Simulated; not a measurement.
## Debugging a many-body input for CaTiO3 (Perovskite)

A first try at the G0W0 gap of CaTiO3 (Perovskite), what the program said, and an input that works.

Main program and level: unnamed code; G0W0 on LDA, plane waves, PAW.

**1. Starting point**

Symmetry: Pnma, No. 62, orthorhombic system. The conventional cell has a = 5.440 Å, b = 7.639 Å, c = 5.380 Å, α = 90.00°, β = 90.00°, γ = 90.00°. Ca has 10 O at 2.36 to 3.05 Å nearest. Nearest to Ti lie 6 O at 1.95 to 1.96 Å. Nearest to O lie 2 Ti at 1.95 Å and 4 Ca at 2.36 to 3.05 Å. Nearest to O lie 2 Ti at 1.96 Å and 3 Ca at 2.38 to 2.66 Å. Farther neighbours and most contacts between anions are not listed.

The cell and positions come from the Crystallography Open Database and are kept as given unless a step says otherwise. The default PAW set here is soft_2. Its files were made with PBE.

**2. First try**

Contents of input.yaml:

```yaml
crystal:
  lattice:
    - [5.44, 0.0, 0.0]
    - [0.0, 7.639, 0.0]
    - [0.0, 0.0, 5.38]
  atoms:
    - { symbol: Ca, position: [0.0356, 0.25, 0.00648] }
    - { symbol: Ca, position: [0.9644, 0.75, 0.99352] }
    - { symbol: Ca, position: [0.4644, 0.75, 0.50648] }
    - { symbol: Ca, position: [0.5356, 0.25, 0.49352] }
    - { symbol: Ti, position: [0.5, 0.0, 0.0] }
    - { symbol: Ti, position: [0.5, 0.5, 0.0] }
    - { symbol: Ti, position: [0.0, 0.0, 0.5] }
    - { symbol: Ti, position: [0.0, 0.5, 0.5] }
    - { symbol: O, position: [0.9839, 0.25, 0.5711] }
    - { symbol: O, position: [0.0161, 0.75, 0.4289] }
    - { symbol: O, position: [0.5161, 0.75, 0.0711] }
    - { symbol: O, position: [0.4839, 0.25, 0.9289] }
    - { symbol: O, position: [0.2888, 0.0373, 0.2897] }
    - { symbol: O, position: [0.7112, 0.5373, 0.7103] }
    - { symbol: O, position: [0.2112, 0.9627, 0.7897] }
    - { symbol: O, position: [0.7888, 0.4627, 0.2103] }
    - { symbol: O, position: [0.7112, 0.9627, 0.7103] }
    - { symbol: O, position: [0.2888, 0.4627, 0.2897] }
    - { symbol: O, position: [0.7888, 0.0373, 0.2103] }
    - { symbol: O, position: [0.2112, 0.5373, 0.7897] }
kpoints:
  mp_grid: { grid: [2, 2, 2] }
hamiltonian:
  xc: lda
scf:
  occupations: { method: fixed }
gw:
  n_empty_bands: 4
  ecut_chi: 40
  qp_bands: [v4, c4]
  qp_kpoints: band_edges
  screening: { model: contour_deformation }
```

The run is started by

```bash
dft run input.yaml --threads 24 --pin off --max-ram 82944MiB --backend cuda --events-out ev --progress --plain --runs-dir out --devices 1 --max-vram 78GiB
```

Numbers of over 12 decimals in the logs are rounded to 6 here.

Output:

```text
GPUs: using 1 of 1 available (devices: 1).
Engine: dft, aarch64-unknown-linux-gnu
Pseudopotentials: kind: paw
Pseudopotential: Ca, paw, valence charge 10, recommended cutoff 420 eV (normal), Ca.paw
Pseudopotential: Ti, paw, valence charge 12, recommended cutoff 420 eV (normal), Ti.paw
Pseudopotential: O, paw, valence charge 6, recommended cutoff 420 eV (normal), O.paw
Functional definition: SPW92
  exchange = slater_x
  correlation = pw_c
[...]
Crystal: 20 atoms, lattice volume = 223.572 Å³
Basis set: ecut = 420 eV, 4351 PW (Γ)
Bands: 100, of which v1, the nominal top of the filled ones, is band 80 counted from 1 (79 counted from 0)
Symmetry: 8 space group operations
Space group: Pnma (ITA 62), of the structure as read, at distance tolerance 6.1e-5 Å
k-points: 8
Non-local potential: Ca, projectors of the file, l = 0: 3, l = 1: 2, l = 2: 2
Non-local potential: Ti, projectors of the file, l = 0: 3, l = 1: 2, l = 2: 3, l = 3: 1
Non-local potential: O, projectors of the file, l = 0: 2, l = 1: 2, l = 2: 1
PAW form: soft (Blöchl's): semilocal exchange-correlation on the pseudo side does not see the compensation charge
PAW frozen core: Ca, regenerated for the run's functional, and the local potential with it (the file was generated under x = pbe(κ = 0.804, μ = 0.219515), c = pbe(β = 0.066725))
PAW frozen core: Ti, regenerated for the run's functional, and the local potential with it (the file was generated under x = pbe(κ = 0.804, μ = 0.219515), c = pbe(β = 0.066725))
PAW frozen core: O, regenerated for the run's functional, and the local potential with it (the file was generated under x = pbe(κ = 0.804, μ = 0.219515), c = pbe(β = 0.066725))
PAW one-centre angular grid: Ca, 110 points (default); XC on 64 Gauss nodes
PAW one-centre angular grid: Ti, 590 points (default); XC on 64 Gauss nodes
PAW one-centre angular grid: O, 110 points (default); XC on 64 Gauss nodes
Initial density: superposition of atomic densities (neutral atoms: chi_scale 0, normalization atom), corrected by the library's trained network
Initial wavefunctions: pseudopotential atomic-orbital guess
[...]
Functional: x = slater, c = lda
SCF iter   1: F=—  HF=-23590.520643 eV  |F-HF|=—  |Δ(HF+E_count)|=         —  Δρ=1.85e-2  dr2=6.97e-1  ethr=1.77e-3  ⟨swp⟩=4.1  Hψ=2822  notcnv=0  defer=122
preconditioner: auto → Resta (q_TF=auto, 2.580 Å⁻¹)  ε∞=5.5  [insulator: Δε(μ)=2.080 eV  Ē_g=12.834 eV  n_scr=58 (ndim 8)  ℏωp=27.2 eV  f_vac=0.000  ε∞_Penn≈5.5]
SCF iter   2: F=—  HF=-23590.388566 eV  |F-HF|=—  |Δ(HF+E_count)|=   1.32e-1  Δρ=8.84e-3  dr2=1.36e-1  ethr=4.36e-4  ⟨swp⟩=2.0  Hψ=1273  notcnv=0  defer=117
SCF iter   3: F=—  HF=-23590.361801 eV  |F-HF|=—  |Δ(HF+E_count)|=   2.68e-2  Δρ=3.01e-3  dr2=1.52e-2  ethr=8.48e-5  ⟨swp⟩=2.2  Hψ=1019  notcnv=0  defer=121
SCF iter   4: F=—  HF=-23590.357794 eV  |F-HF|=—  |Δ(HF+E_count)|=   4.01e-3  Δρ=8.66e-4  dr2=1.20e-3  ethr=9.50e-6  ⟨swp⟩=2.2  Hψ=1076  notcnv=0  defer=140
SCF iter   5: F=—  HF=-23590.357563 eV  |F-HF|=—  |Δ(HF+E_count)|=   2.31e-4  Δρ=1.21e-4  dr2=2.65e-5  ethr=7.49e-7  ⟨swp⟩=2.1  Hψ=941  notcnv=0  defer=104
SCF iter   6: F=—  HF=-23590.357569 eV  |F-HF|=—  |Δ(HF+E_count)|=   5.49e-6  Δρ=2.57e-5  dr2=1.33e-6  ethr=1.66e-8  ⟨swp⟩=2.8  Hψ=1188  notcnv=0  defer=104
SCF iter   7: F=—  HF=-23590.357569 eV  |F-HF|=—  |Δ(HF+E_count)|=   2.82e-7  Δρ=2.44e-5  dr2=1.12e-6  ethr=6.25e-11  ⟨swp⟩=12.9  Hψ=3573  notcnv=0
SCF iter   8: F=-23590.357569 eV  HF=-23590.357569 eV  |F-HF|=8.66e-9  |Δ(HF+E_count)|=   2.35e-7  Δρ=4.07e-6  dr2=2.96e-8  ethr=6.25e-11  ⟨swp⟩=1.0  Hψ=1898  notcnv=0
SCF 1 converged in 8 iterations: F = -23590.357569 eV  dr2 = 2.96e-8
[...]
NSCF: frozen V_eff on 8 k-points
[...]
SCF converged after 8 iterations
[...]
1    77      8.2566   -25.2876     3.6884   -20.3617  0.6758     6.8946     7.0191  root ?
     1    78      8.2566   -25.2876     3.6884   -20.3617  0.6758     6.8946     7.0191  root ?
     1    79      8.4154   -25.4694     3.6213   -20.5846  0.6828     7.0271     7.1519  root ?
     1    80      8.4154   -25.4694     3.6213   -20.5846  0.6828     7.0271     7.1519  root ?
     1    81     11.9412   -14.0835    -4.3417   -22.3359  0.7444    16.8762    15.8520  root ?
     1    82     11.9412   -14.0835    -4.3417   -22.3359  0.7444    16.8762    15.8520  root ?
     1    83     11.9795   -14.4073    -4.3695   -22.4624  0.7334    16.6153    15.6651  root ?
     1    84     11.9795   -14.4073    -4.3695   -22.4624  0.7334    16.6153    15.6651  root ?
     2    77      8.4946   -26.1331     3.5650   -21.2812  0.6933     7.0840     7.2077  root ?
     2    78      8.4946   -26.1331     3.5650   -21.2812  0.6933     7.0840     7.2077  root ?
     2    79      8.5864   -25.6717     3.6236   -20.7558  0.6862     7.1657     7.2941  root ?
     2    80      8.5864   -25.6717     3.6236   -20.7558  0.6862     7.1657     7.2941  root ?
     2    81     11.1036   -12.8758    -4.6420   -21.4068  0.7406    16.1165    14.9926  root ?
     2    82     11.1036   -12.8758    -4.6420   -21.4068  0.7406    16.1165    14.9926  root ?
[...]
7    80      8.3442   -25.3246     3.6394   -20.4635  0.6792     7.0059     7.1224  root ?
     7    81     11.9729   -14.2703    -4.6459   -22.5039  0.7272    16.6413    15.5606  root ?
     7    82     11.9729   -14.2703    -4.6459   -22.5039  0.7272    16.6413    15.5606  root ?
     7    83     11.9729   -14.2703    -4.6459   -22.5039  0.7272    16.6413    15.5606  root ?
     7    84     11.9729   -14.2703    -4.6459   -22.5039  0.7272    16.6413    15.5606  root ?
```

Wall time 2.2 s (1 × NVIDIA GB200 (shared by 2 runs) with 24 threads of Arm Neoverse V2, shared host); peak memory 1.3 GiB.

Reading the cycles: dr2 is the Hartree energy of the density residual (eV), the measure of convergence; HF is the Harris–Foulkes estimate of the energy, which meets the free energy F at convergence.

**What went wrong?**

The run ended normally, though the input holds a fault or crude settings.

The fault: four empty bands in G0W0. The sums over empty states are cut off almost at the gap, so screening and correlation are far from complete.

It printed a gap of 7.27 eV, which is an artefact of the settings.

**3. A better input**

Now the one-shot GW correction: screening in the RPA, then the self-energy of the levels asked for.

Changes to input.yaml since step 2:

```diff
@@ -27,3 +27,3 @@
 kpoints:
-  mp_grid: { grid: [2, 2, 2] }
+  mp_grid: { grid: [4, 2, 4] }
 hamiltonian:
@@ -33,4 +33,4 @@
 gw:
-  n_empty_bands: 4
-  ecut_chi: 40
+  n_empty_bands: 433
+  ecut_chi: 90
   qp_bands: [v4, c4]
```

Output:

```text
GPUs: using 1 of 1 available (devices: 1).
[...]
Crystal: 20 atoms, lattice volume = 223.572 Å³
Basis set: ecut = 420 eV, 4351 PW (Γ)
Bands: 100, of which v1, the nominal top of the filled ones, is band 80 counted from 1 (79 counted from 0)
[... 1 set-up line as in the run before ...]
[...]
k-points: 18 of 32
[...]
SCF iter   1: F=—  HF=-23590.719344 eV  |F-HF|=—  |Δ(HF+E_count)|=         —  Δρ=2.01e-2  dr2=8.55e-1  ethr=1.77e-3  ⟨swp⟩=4.1  Hψ=6317  notcnv=0  defer=286
[...]
SCF iter   8: F=-23590.529472 eV  HF=-23590.529472 eV  |F-HF|=2.44e-8  |Δ(HF+E_count)|=   1.34e-7  Δρ=4.55e-6  dr2=5.69e-8  ethr=6.25e-11  ⟨swp⟩=11.4  Hψ=8095  notcnv=0
SCF 1 converged in 8 iterations: F = -23590.529472 eV  dr2 = 5.69e-8
[...]
NSCF: frozen V_eff on 18 k-points
[...]
SCF converged after 8 iterations
[...]
10    84     12.0096   -14.2310    -6.5046   -22.4102  0.7162    13.7651    13.6842  root
    11    77      8.3043   -25.3911     4.8042   -20.5086  0.7180     8.2260     8.2261  root
    11    78      8.3043   -25.3911     4.8042   -20.5086  0.7180     8.2260     8.2261  root
    11    79      8.4240   -25.3873     4.7440   -20.5758  0.7196     8.3566     8.3567  root
    11    80      8.4240   -25.3873     4.7440   -20.5758  0.7196     8.3566     8.3567  root
    11    81     12.0743   -14.0259    -6.6941   -22.4084  0.7149    13.8469    13.7628  root
    11    82     12.0743   -14.0259    -6.6941   -22.4084  0.7149    13.8469    13.7628  root
    11    83     12.1140   -14.1333    -6.6445   -22.4621  0.7144    13.8823    13.7983  root
[...]
17    81     11.9942   -14.2726    -6.5368   -22.4927  0.7160    13.7590    13.6775  root
    17    82     11.9942   -14.2726    -6.5368   -22.4927  0.7160    13.7590    13.6775  root
    17    83     11.9942   -14.2726    -6.5368   -22.4927  0.7160    13.7590    13.6775  root
    17    84     11.9942   -14.2726    -6.5368   -22.4927  0.7160    13.7590    13.6775  root
```

Elapsed: 16 s, on 1 × NVIDIA GB200 (shared by 2 runs) with 24 threads; peak memory 2.6 GiB.

Numbers from this step:

- bands summed: 513
- RPA ε∞ on this mesh (eigenvalues): 6.289, 6.400, 6.546
- plane waves in the screening matrix: 427
- q-points in the mesh: 32
- G0W0 gap on the mesh: 4.039 eV
- k of the valence top: 0, 0, 0
- k of the conduction bottom: 0, 0, 0
- starting gap on the mesh: 2.334 eV
- Z at the valence top: 0.7308
- Z at the conduction bottom: 0.7371
- least direct G0W0 gap on the computed points: 4.039 eV

The gap on the mesh goes from 2.33 eV to 4.04 eV, a correction of +1.71 eV. Between the two edge states, bare exchange in place of the xc potential would open the gap by 12.59 eV, and correlation takes back 10.90 eV.

**4. Outcome**

```json
{
  "first try": "converged after 2.2 s",
  "better run": "G0W0 gap on the mesh 4.04 eV (4×2×4 mesh, 433 empty bands, screening to 90 eV)"
}
```

**Reading.** The second run differs in: mesh, empty bands and screening cutoff (eV). Bands and cutoff are finite, so the gap is not at the basis limit. The miss can reach some tenths of an eV and take either sign; the mesh is an error of its own. The 4×2×4 mesh is coarse for this cell (its supercell is 15 Å along the shortest edge). The RPA ε∞ on it, from the LDA start, is 6.29, 6.40 and 6.55; such meshes misread the long-range screening, most where the gap is narrow.

[Paths, hosts, dates, memory and timing lines, banners, echoed tables and standing remarks are left out of the program output.]

[Logs are printed without paths, hosts, clocks, repeated set-up lines and the standing remarks that a program may print on its own settings, such as how far it seeks lower states.]

[Runs of the session that timed out or met a known fault of the program may be left out.]

[Cells called generated may have been cut or substituted from an entry of the Crystallography Open Database or the Materials Project.]

[Hosts, paths, dates, database ids (printed as entryN), source tags and the programs' standing remarks are cut or masked in the printed files.]
